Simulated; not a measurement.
**TiTeO (model structure) sheet: optical absorption**

A sheet has no bulk dielectric constant, so the results for TiTeO (model structure) are given per area. The structure is a model built here, which may or may not match a known phase.

Calculated with an electronic-structure code; DFT, PBE, plane-wave PAW, default files, scalar-relativistic, independent-particle optical response without local fields.

**1. Starting point**

The cell holds 3 atoms: 1 Te, 1 Ti and 1 O. Its edges and angles: a = 3.290 Å, b = 3.290 Å, c = 29.432 Å, α = 90.0°, β = 90.0°, γ = 120.0°. All S replaced by O in a single layer of TiTeS. Vacuum lies along c. The height across the vacuum is the one that the program set for its solve, not the one typed.

**2. Relaxation**

The structure was built or cut out here, so it is relaxed before any spectrum is computed.

This step: DFT, PBE, plane-wave PAW, default files, scalar-relativistic, relaxation.

Contents of input.yaml:

```yaml
crystal:
  lattice:
    - [3.2896479, 0.0, 0.0]
    - [-1.64482394, 2.84891865, 0.0]
    - [0.0, 0.0, 19.08473845]
  atoms:
    - { symbol: Te, position: [0.66666667, 0.33333333, 0.573778] }
    - { symbol: Ti, position: [0.0, 0.0, 0.48442442] }
    - { symbol: O, position: [0.33333333, 0.66666667, 0.426222] }
  periodic: [true, true, false]
kpoints:
  mp_grid: { grid: [9, 9, 1] }
scf:
  occupations: { method: fermi_dirac, width: 0.05 }
hamiltonian:
  xc: pbe
  pseudopotentials: { kind: paw }
output:
  forces: true
  stress: true
relax:
  f_tol: 0.02
  max_steps: 50
  cell: {}
```

Command:

```console
$ dft run input.yaml --threads 4 --pin off --max-ram 8192MiB --backend cpu --events-out ev --progress --plain --runs-dir out
```

Numbers of over 12 decimals in the logs are rounded to 6 here.

The log of the run:

```text
Warning: crystal.periodic: the lattice vector that does not repeat stood 0.000° off the slab's normal, 19.085 Å along it as the deck builds it. The run solves the slab on a vector along the normal, 29.432 Å long, with every atom where it was (on the deck's vector they left 16.27 Å outside them, and the widest stretch free of ions among them is 1.71 Å). A fractional position that the run reports is one of the run's ce [...]
crystal.periodic: the lattice vector that does not repeat stood 0.000° off the slab's normal, 19.085 Å along it as the deck builds it. The run solves the slab on a vector along the normal, 29.432 Å long, with every atom where it was (on the deck's vector they left 16.27 Å outside them, and the widest stretch free of ions among them is 1.71 Å). A fractional position that the run reports is one of the run's cell, which [...]
Engine: dft, x86_64-unknown-linux-gnu
Pseudopotentials: kind: paw
Pseudopotential: Te, paw, valence charge 16, recommended cutoff 420 eV (normal), Te.paw
Pseudopotential: Ti, paw, valence charge 12, recommended cutoff 420 eV (normal), Ti.paw
Pseudopotential: O, paw, valence charge 6, recommended cutoff 420 eV (normal), O.paw
Functional definition: PBE
  parameter kappa = 0.804
  parameter beta = 0.066725
  exchange = pbe_x(kappa = kappa, mu = beta*pi^2/3)
  correlation = pbe_c(beta = beta)
Crystal: 3 atoms, lattice volume = 275.836 Å³
Basis set: ecut = 420 eV, 5487 PW (Γ), exchange–correlation on 48×48×400 points (8 copies of the dense FFT grid, shifted against one another)
Bands: 21, of which v1, the nominal top of the filled ones, is band 17 counted from 1 (16 counted from 0)
Symmetry: 6 space group operations
Space group: P3m1 (ITA 156), of the structure as read, at distance tolerance 6.5e-5 Å
k-points: 12 of 81 (time reversal used)
Non-local potential: Te, projectors of the file, l = 0: 2, l = 1: 2, l = 2: 2, l = 3: 2
Non-local potential: Ti, projectors of the file, l = 0: 3, l = 1: 2, l = 2: 3, l = 3: 1
Non-local potential: O, projectors of the file, l = 0: 2, l = 1: 2, l = 2: 1
PAW form: soft (Blöchl's): semilocal exchange-correlation on the pseudo side does not see the compensation charge
PAW one-centre angular grid: Te, 590 points (default); XC on 64 Gauss nodes
PAW one-centre angular grid: Ti, 590 points (default); XC on 64 Gauss nodes
PAW one-centre angular grid: O, 110 points (default); XC on 64 Gauss nodes
Initial density: superposition of atomic densities (neutral atoms: chi_scale 0, normalization atom), corrected by the library's trained network
Initial wavefunctions: pseudopotential atomic-orbital guess
Functional: x = pbe(κ = 0.804, μ = 0.219515), c = pbe(β = 0.066725)
SCF iter   1: F=—  HF=-10048.254014 eV  |F-HF|=—  |Δ(HF+E_count)|=         —  Δρ=4.25e-3  dr2=2.52e-1  ethr=1.77e-3  ⟨swp⟩=14.0  Hψ=2035  notcnv=0
preconditioner: auto → LDOS  [insulator: Δε(μ)=0.214 eV  Ē_g=7.635 eV  σ=0.050 eV  W_gap=0.69  n_scr=18 (ndim 8)  ℏωp=8.9 eV  f_vac=0.783  D(μ)=0.93/eV (n_scr^D=6)  ε∞_Penn≈2.4  β→1.0]
SCF iter   2: F=—  HF=-10048.296912 eV  |F-HF|=—  |Δ(HF+E_count)|=   4.29e-2  Δρ=5.83e-3  dr2=7.24e-1  ethr=7.40e-4  ⟨swp⟩=4.2  Hψ=583  notcnv=0  recentre
SCF iter   3: F=—  HF=-10048.238998 eV  |F-HF|=—  |Δ(HF+E_count)|=   5.79e-2  Δρ=1.37e-3  dr2=3.00e-2  ethr=7.40e-4  ⟨swp⟩=3.8  Hψ=467  notcnv=0
SCF iter   4: F=—  HF=-10048.237346 eV  |F-HF|=—  |Δ(HF+E_count)|=   1.65e-3  Δρ=2.49e-4  dr2=1.40e-4  ethr=8.83e-5  ⟨swp⟩=2.2  Hψ=470  notcnv=0
SCF iter   5: F=—  HF=-10048.237446 eV  |F-HF|=—  |Δ(HF+E_count)|=   9.99e-5  Δρ=7.59e-5  dr2=1.59e-5  ethr=4.13e-7  ⟨swp⟩=4.1  Hψ=613  notcnv=0
SCF iter   6: F=—  HF=-10048.237423 eV  |F-HF|=—  |Δ(HF+E_count)|=   2.20e-5  Δρ=2.01e-5  dr2=1.01e-6  ethr=4.67e-8  ⟨swp⟩=3.1  Hψ=537  notcnv=0
SCF iter   7: F=—  HF=-10048.237425 eV  |F-HF|=—  |Δ(HF+E_count)|=   1.04e-6  Δρ=6.40e-6  dr2=1.09e-7  ethr=2.94e-10  ⟨swp⟩=9.5  Hψ=1380  notcnv=0
SCF iter   8: F=-10048.237425 eV  HF=-10048.237425 eV  |F-HF|=6.08e-8  |Δ(HF+E_count)|=   1.41e-7  Δρ=1.81e-6  dr2=8.46e-9  ethr=2.94e-10  ⟨swp⟩=6.0  Hψ=977  notcnv=0
SCF 1 converged in 8 iterations: F = -10048.237425 eV  dr2 = 8.46e-9
  greatest PAW one-centre occupation: 0.999 electrons in one spin orbital (limit 2), on the Ti atom at site 1 (counted from 0), in its partial waves of l = 0
relax step   1: F+E_penalty+E_count = -10048.23742474 eV  Δ(F+E_penalty+E_count) = +0.000e0 eV  max|allowed force component| = 7.331e0 eV/Å  Δτ_max = 0.0000 Å  P = +3.859 N/m  Ω = 275.836 Å³  fix = [c, alpha, beta]  reactions: c +0.000 N/m  (8 SCF iters, dr2 threshold 1.00e-7 eV, accepted)
Crystal: 3 atoms, lattice volume = 278.561 Å³
Basis set: ecut = 420 eV, 5535 PW (Γ), exchange–correlation on 48×48×400 points (8 copies of the dense FFT grid, shifted against one another)
Initial density: handed on by an earlier stage of this run
Initial wavefunctions: those handed on with the density
iter 1 solved again at ethr=1.44e-3 eV; its pass at ethr=3.10e-3 eV (dr2=4.91e-1 eV) is discarded
SCF iter   1: F=—  HF=-10049.595709 eV  |F-HF|=—  |Δ(HF+E_count)|=         —  Δρ=1.14e-2  dr2=4.88e-1  ethr=1.44e-3  ⟨swp⟩=2.0  Hψ=2217  notcnv=0
preconditioner: auto → LDOS  [metal: Δε(μ)=0.104 eV  Ē_g=6.365 eV  σ=0.050 eV  W_gap=0.47  n_scr=18 (ndim 8)  ℏωp=8.3 eV  f_vac=0.775  D(μ)=1.85/eV (n_scr^D=10)  β→1.0]
SCF iter   2: F=—  HF=-10049.574089 eV  |F-HF|=—  |Δ(HF+E_count)|=   2.16e-2  Δρ=1.13e-2  dr2=4.47e-1  ethr=1.44e-3  ⟨swp⟩=4.2  Hψ=642  notcnv=0
SCF iter   3: F=—  HF=-10049.513491 eV  |F-HF|=—  |Δ(HF+E_count)|=   6.06e-2  Δρ=1.65e-3  dr2=7.95e-3  ethr=1.31e-3  ⟨swp⟩=2.8  Hψ=453  notcnv=0
SCF iter   4: F=—  HF=-10049.514075 eV  |F-HF|=—  |Δ(HF+E_count)|=   5.84e-4  Δρ=5.28e-4  dr2=1.01e-3  ethr=2.34e-5  ⟨swp⟩=3.3  Hψ=571  notcnv=0
SCF iter   5: F=—  HF=-10049.514127 eV  |F-HF|=—  |Δ(HF+E_count)|=   5.22e-5  Δρ=1.38e-4  dr2=6.32e-5  ethr=2.98e-6  ⟨swp⟩=2.9  Hψ=461  notcnv=0
SCF iter   6: F=—  HF=-10049.514084 eV  |F-HF|=—  |Δ(HF+E_count)|=   4.31e-5  Δρ=4.76e-5  dr2=1.13e-5  ethr=1.86e-7  ⟨swp⟩=3.2  Hψ=503  notcnv=0
SCF iter   7: F=—  HF=-10049.514090 eV  |F-HF|=—  |Δ(HF+E_count)|=   6.25e-6  Δρ=1.51e-5  dr2=6.00e-7  ethr=3.32e-8  ⟨swp⟩=3.5  Hψ=488  notcnv=0
SCF iter   8: F=-10049.514091 eV  HF=-10049.514091 eV  |F-HF|=2.84e-8  |Δ(HF+E_count)|=   1.04e-6  Δρ=7.33e-6  dr2=1.96e-7  ethr=8.82e-10  ⟨swp⟩=7.5  Hψ=1207  notcnv=0
SCF 2 converged in 8 iterations: F = -10049.514091 eV  dr2 = 1.96e-7
relax step   2: F+E_penalty+E_count = -10049.51409139 eV  Δ(F+E_penalty+E_count) = -1.277e0 eV  max|allowed force component| = 1.569e0 eV/Å  Δτ_max = 0.1994 Å  P = -0.633 N/m  Ω = 278.561 Å³  energy of the carried Pulay correction = -8.364e-4 eV  fix = [c, alpha, beta]  reactions: c -0.000 N/m  (8 SCF iters, dr2 threshold 3.00e-7 eV, accepted)
Crystal: 3 atoms, lattice volume = 282.229 Å³
Basis set: ecut = 420 eV, 5607 PW (Γ), exchange–correlation on 48×48×400 points (8 copies of the dense FFT grid, shifted against one another)
iter 1 solved again at ethr=6.07e-4 eV; its pass at ethr=3.10e-3 eV (dr2=2.06e-1 eV) is discarded
SCF iter   1: F=—  HF=-10049.704419 eV  |F-HF|=—  |Δ(HF+E_count)|=         —  Δρ=5.93e-3  dr2=2.07e-1  ethr=6.07e-4  ⟨swp⟩=2.0  Hψ=2144  notcnv=0
preconditioner: auto → LDOS  [insulator: Δε(μ)=0.124 eV  Ē_g=6.491 eV  σ=0.050 eV  W_gap=0.54  n_scr=16 (ndim 8)  ℏωp=8.3 eV  f_vac=0.782  D(μ)=1.63/eV (n_scr^D=8)  ε∞_Penn≈2.6  β→1.0]
SCF iter   2: F=—  HF=-10049.656722 eV  |F-HF|=—  |Δ(HF+E_count)|=   4.77e-2  Δρ=5.41e-3  dr2=1.50e-1  ethr=6.07e-4  ⟨swp⟩=4.1  Hψ=660  notcnv=0
SCF iter   3: F=—  HF=-10049.636254 eV  |F-HF|=—  |Δ(HF+E_count)|=   2.05e-2  Δρ=1.17e-3  dr2=1.22e-2  ethr=4.42e-4  ⟨swp⟩=3.2  Hψ=483  notcnv=0
SCF iter   4: F=—  HF=-10049.635723 eV  |F-HF|=—  |Δ(HF+E_count)|=   5.31e-4  Δρ=4.28e-4  dr2=9.91e-4  ethr=3.58e-5  ⟨swp⟩=2.4  Hψ=430  notcnv=0
SCF iter   5: F=—  HF=-10049.635804 eV  |F-HF|=—  |Δ(HF+E_count)|=   8.16e-5  Δρ=1.82e-4  dr2=2.26e-4  ethr=2.91e-6  ⟨swp⟩=3.8  Hψ=542  notcnv=0
SCF iter   6: F=—  HF=-10049.635770 eV  |F-HF|=—  |Δ(HF+E_count)|=   3.45e-5  Δρ=5.73e-5  dr2=8.65e-6  ethr=6.64e-7  ⟨swp⟩=2.8  Hψ=399  notcnv=0
SCF iter   7: F=—  HF=-10049.635779 eV  |F-HF|=—  |Δ(HF+E_count)|=   9.11e-6  Δρ=1.85e-5  dr2=1.33e-6  ethr=2.54e-8  ⟨swp⟩=3.2  Hψ=543  notcnv=0
SCF iter   8: F=-10049.635780 eV  HF=-10049.635780 eV  |F-HF|=1.47e-7  |Δ(HF+E_count)|=   1.40e-6  Δρ=7.56e-6  dr2=2.12e-7  ethr=8.82e-10  ⟨swp⟩=7.6  Hψ=1188  notcnv=0
SCF 3 converged in 8 iterations: F = -10049.635780 eV  dr2 = 2.12e-7
relax step   3: F+E_penalty+E_count = -10049.63578045 eV  Δ(F+E_penalty+E_count) = -1.217e-1 eV  max|allowed force component| = 3.451e-1 eV/Å  Δτ_max = 0.1410 Å  P = +0.768 N/m  Ω = 282.229 Å³  energy of the carried Pulay correction = -1.950e-3 eV  fix = [c, alpha, beta]  reactions: c +0.000 N/m  (8 SCF iters, dr2 threshold 3.00e-7 eV, accepted)
[...]
relax step   4: F+E_penalty+E_count = -10049.64429798 eV  Δ(F+E_penalty+E_count) = -8.518e-3 eV  max|allowed force component| = 5.640e-2 eV/Å  Δτ_max = 0.0275 Å  P = +0.132 N/m  Ω = 282.255 Å³  energy of the carried Pulay correction = -1.957e-3 eV  fix = [c, alpha, beta]  reactions: c +0.000 N/m  (7 SCF iters, dr2 threshold 3.00e-7 eV, accepted)
[...]
relax step   5: F+E_penalty+E_count = -10049.64445993 eV  Δ(F+E_penalty+E_count) = -1.619e-4 eV  max|allowed force component| = 1.722e-2 eV/Å  Δτ_max = 0.0037 Å  P = +0.030 N/m  Ω = 282.347 Å³  energy of the carried Pulay correction = -1.985e-3 eV  fix = [c, alpha, beta]  reactions: c +0.000 N/m  (5 SCF iters, dr2 threshold 1.99e-7 eV, accepted)
[...]
relax step   6: F+E_penalty+E_count = -10049.64660018 eV  Δ(F+E_penalty+E_count) = -2.140e-3 eV  max|allowed force component| = 1.703e-2 eV/Å  Δτ_max = 0.0000 Å  P = +0.064 N/m  Ω = 282.347 Å³  fix = [c, alpha, beta]  reactions: c +0.000 N/m  stress off target by 6.41e-2 N/m on what of the cell is left free  SCF on the basis re-selected at this cell (its energy is not comparable with the rows above)  (7 SCF iters)
[...]
relax step   7: F+E_penalty+E_count = -10049.64659106 eV  Δ(F+E_penalty+E_count) = +9.119e-6 eV  max|allowed force component| = 2.178e-3 eV/Å  Δτ_max = 0.0009 Å  P = +0.028 N/m  Ω = 282.455 Å³  energy of the carried Pulay correction = -3.097e-5 eV  fix = [c, alpha, beta]  reactions: c +0.000 N/m  (5 SCF iters, dr2 threshold 6.26e-9 eV, accepted)
iter 1 solved again at ethr=5.26e-6 eV; its pass at ethr=3.10e-3 eV (dr2=1.79e-3 eV) is discarded
SCF iter   1: F=—  HF=-10049.646663 eV  |F-HF|=—  |Δ(HF+E_count)|=         —  Δρ=2.86e-6  dr2=1.56e-8  ethr=5.26e-6  ⟨swp⟩=4.0  Hψ=2524  notcnv=0
eigensolver tolerance schedule: the retry pair's looser diagonalisation over-reported the residual by 114850.41 of it (diagonalisation noise at an unbounded share of the residual, at the tolerance the schedule requests for it); recorded, not acted on — ethr = c·dr2/N_el stays at c = 1.0e-1
preconditioner: auto → LDOS  [insulator: Δε(μ)=0.129 eV  Ē_g=6.462 eV  σ=0.050 eV  W_gap=0.56  n_scr=16 (ndim 8)  ℏωp=8.3 eV  f_vac=0.782  D(μ)=2.05/eV (n_scr^D=10)  ε∞_Penn≈2.6  β→1.0]
SCF iter   2: F=—  HF=-10049.646612 eV  |F-HF|=—  |Δ(HF+E_count)|=   5.09e-5  Δρ=3.64e-6  dr2=5.31e-8  ethr=4.58e-11  ⟨swp⟩=7.2  Hψ=1167  notcnv=0
SCF iter   3: F=—  HF=-10049.646612 eV  |F-HF|=—  |Δ(HF+E_count)|=   4.06e-9  Δρ=1.65e-6  dr2=6.85e-9  ethr=4.58e-11  ⟨swp⟩=2.3  Hψ=455  notcnv=0
SCF iter   4: F=—  HF=-10049.646612 eV  |F-HF|=—  |Δ(HF+E_count)|=   2.31e-9  Δρ=1.09e-6  dr2=2.65e-9  ethr=2.02e-11  ⟨swp⟩=2.1  Hψ=341  notcnv=0
SCF iter   5: F=—  HF=-10049.646612 eV  |F-HF|=—  |Δ(HF+E_count)|=  7.17e-10  Δρ=3.96e-7  dr2=3.46e-10  ethr=7.81e-12  ⟨swp⟩=3.8  Hψ=555  notcnv=0
SCF iter   6: F=—  HF=-10049.646612 eV  |F-HF|=—  |Δ(HF+E_count)|=  4.29e-10  Δρ=2.02e-7  dr2=7.37e-11  ethr=1.02e-12  ⟨swp⟩=3.2  Hψ=544  notcnv=0
SCF iter   7: F=-10049.646612 eV  HF=-10049.646612 eV  |F-HF|=7.28e-12  |Δ(HF+E_count)|=  1.82e-11  Δρ=9.41e-8  dr2=1.67e-11  ethr=1.00e-12  ⟨swp⟩=9.6  Hψ=1812  notcnv=0
SCF 8 converged in 7 iterations: F = -10049.646612 eV  dr2 = 1.67e-11
relax step   8: F+E_penalty+E_count = -10049.64661195 eV  Δ(F+E_penalty+E_count) = -2.089e-5 eV  max|allowed force component| = 2.188e-3 eV/Å  Δτ_max = 0.0000 Å  P = +0.029 N/m  Ω = 282.455 Å³  fix = [c, alpha, beta]  reactions: c +0.000 N/m  stress off target by 2.86e-2 N/m on what of the cell is left free  SCF on the basis re-selected at this cell (its energy is not comparable with the rows above)  (7 SCF iters)
basis re-selected at this cell: Δ(F+E_penalty+E_count) = -2.089e-5 eV, ΔP = +0.000 N/m vs the last step (what re-selecting the basis moved, of the pressure what is left beyond the Pulay correction that the steps carried, after the strain that the cell walked since its last selection, with what the two solves' SCF thresholds leave and, on support functions, any second-order correction that the steps lacked; it is no m [...]
SCF converged after 7 iterations
Free energy (F): -10049.646612 eV
Harris-Foulkes:  -10049.646612 eV  (|F-HF|=7.28e-12)
Internal energy: -10049.629090 eV  (E = F + TS)
E sigma→0 (E₀):  -10049.637851 eV
Entropy (-TS):   -0.017522 eV (-5.841 meV/atom)
Fermi energy:    -3.793491 eV
--- Per-component energies (eV) ---
  E_band       = -936.306604
  E_kinetic    = 627.825003
  E_local      = -66892.190340  (includes V_loc(G=0)·N_el)
  E_nonlocal   = -255.068002
  E_hartree    = 33244.769769
  E_xc         = -296.382954
  E_vxc        = -321.314596  (∫ρ·V_xc dr)
  E_paw        = -5867.144125  (= ΣΔE_a)
  E_vpaw       = -585.100471  (= ΣTr[D̂ρ^β])
  E_aug_tail   = 0.002335  (compensation charges beyond the density's cutoff)
  E_ewald      = 29388.559225
  E_smearing   = -0.017522  (= −TS)
  E_closure    = 0.000000  (closes the sum)
  Σ components = -10049.646612   (vs F -10049.646612, Δ=0.00e0)
--- Forces (eV/Å), atoms counted from 1 ---
  atom   1  Te    -0.00000000    -0.00000000    -0.00128036
  atom   2  Ti     0.00000000     0.00000000     0.00218812
  atom   3  O     -0.00000000    -0.00000000    -0.00090845
  max |Σ_I F_I| component: 6.84e-7 eV/Å
--- 2D stress c σ (N/m, compression-positive) ---
        0.028639      -0.000000       0.000000
       -0.000000       0.028639      -0.000000
        0.000000      -0.000000       0.000000
  P = ½ c Tr σ = 0.0286 N/m
--- Relaxed structure (6 steps of the walk, 6 accepted, 2 SCFs on fresh bases) ---
  F+E_penalty+E_count = -10049.64661195 eV   max|allowed force component| = 2.188e-3 eV/Å   (the final SCF, on the basis selected at the relaxed cell)
  cell:  # Å, volume = 282.4552 Å³
    - [3.328883, -5.842362877588522e-9, 0]
    - [-1.664442, 2.882898, 0]
    - [0, 0, 29.432135]
  atoms:
    - { symbol: Te, position: [0.666667, 0.333333, 0.374114] }
    - { symbol: Ti, position: [0, 0, 0.305170] }
    - { symbol: O, position: [0.333333, 0.666667, 0.283264] }
```

It took 18 s on 4 threads of Intel Xeon Platinum 8259CL at 2.50GHz (Skylake/Cascade Lake), shared host; peak memory 0.62 GiB.

With the open boundary the program solves in a cell lengthened to 29.4 Å along the normal; volumes below are of that cell.

Relaxation path:

```
step  energy less that of the first step (eV)  largest force component (eV/Å)  volume (Å³)
   1                                   0.0000                          7.3307       275.84
   2                                  -1.2767                          1.5692       278.56
   3                                  -1.3984                          0.3451       282.23
   4                                  -1.4069                          0.0564       282.26
   5                                  -1.4070                          0.0172       282.35
  6*                                  -1.4092                          0.0170       282.35
   7                                  -1.4092                          0.0022       282.46
  8*                                  -1.4092                          0.0022       282.46
```

Relaxation steps marked * repeat the geometry before them on a plane-wave basis chosen anew for their cell, so energy and pressure can jump there.

Forces are held to the 6 operations that the run works with; a distortion that breaks them can't arise in this run.

```csv
cell as run,before,after,change
a (Å),3.290,3.329,+1.2 %
b (Å),3.290,3.329,+1.2 %
```

The atoms that moved most (Å, along periodic axes as changes of fractional coordinates times the final cell, across vacuum about the mean position):

| atom | dx | dy | dz | length |
| --- | --- | --- | --- | --- |
| Ti2 | 0.000 | 0.000 | -0.263 | 0.263 |
| O3 | 0.000 | 0.000 | 0.203 | 0.203 |
| Te1 | 0.000 | 0.000 | 0.061 | 0.061 |

The relaxed structure:

```
Te Ti O
1.0
     3.32888    0.00000    0.00000
    -1.66444    2.88290    0.00000
     0.00000    0.00000   29.43214
Te Ti O
1 1 1
Direct
  0.66667 0.33333 0.37411
  0.00000 0.00000 0.30517
  0.33333 0.66667 0.28326
```

The relaxation ends with a largest force component of 0.0022 eV/Å.

(Continued in part 2 of 2.)

[Logs are printed without paths, hosts, clocks, repeated set-up lines and the standing remarks that a program may print on its own settings, such as how far it seeks lower states.]

[Hosts, paths, dates, database ids (printed as entryN), source tags and the programs' standing remarks are cut or masked in the printed files.]
